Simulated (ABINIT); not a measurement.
## AlAs (F-43m): ε∞ against volume

The cell of AlAs (F-43m) is scaled evenly and the response computed anew at each volume, on one mesh.

The structure is cubic, space group F-43m (No. 216). The conventional cell has a = 5.661 Å, b = 5.661 Å, c = 5.661 Å, α = 90.00°, β = 90.00°, γ = 90.00°. As on site c is surrounded by 4 Al at 2.45 Å. Around Al on site a lie 4 As at 2.45 Å.

Method: ABINIT 10.8.3, LDA, independent particles, k-mesh 10×10×10, Lorentzian half width 0.04 eV.

Launch of the response step: `optic optic.abi`. The series took 4.3 min in all, its band step included, on 4 threads of Intel(R) Xeon(R) Processor @ 2.70GHz, on a shared host.

| V/V₀ | V (Å³, primitive cell) | ε∞ |
| --- | --- | --- |
| 0.94 | 42.63 | 10.031 |
| 0.97 | 43.99 | 10.213 |
| 1.00 | 45.35 | 10.441 |
| 1.03 | 46.71 | ? |
| 1.06 | 48.07 | 11.071 |

For small changes the quantity should be close to linear in ln V.

Working, on the rows shown:

| x = ln(V/V₀) | y = ε∞ |
| --- | --- |
| -0.0618754 | 10.031 |
| -0.0304592 | 10.213 |
| 0 | 10.441 |
| 0.0582689 | 11.071 |

Means: x̄ = -0.0085164, ȳ = 10.439. Σ(x − x̄)(y − ȳ) = 0.06895, Σ(x − x̄)² = 0.007861. Slope = 0.06895 / 0.007861 = 8.771; intercept = ȳ − slope · x̄ = 10.514. The line misses the rows shown by at most 0.073.

Problem. Predict the last column of the withheld row from the fit.

Solution. At x = 0.029559 the line gives y = 10.773. The run gave 10.720, so the interpolation is off by 0.053, 5 % of the range in the table.

Between the rows on either side of x = 0 the slope is (10.72 − 10.213) / (0.029559 − (-0.030459)) = 8.447. So d ln ε∞/d ln V = +0.81 at V₀: ε∞ falls under slight compression. Fixed polarisabilities with Lorentz local fields (Clausius-Mossotti) would give −(ε − 1)(ε + 2)/3ε = -3.75, so the polarisability itself falls as the cell is compressed. Excitons are left out and so are local fields; LDA gaps are as a rule too small. The values come from a sum over the points of one k-mesh and carry its error, which grows as the direct gap shrinks. Spin-orbit coupling is left out.
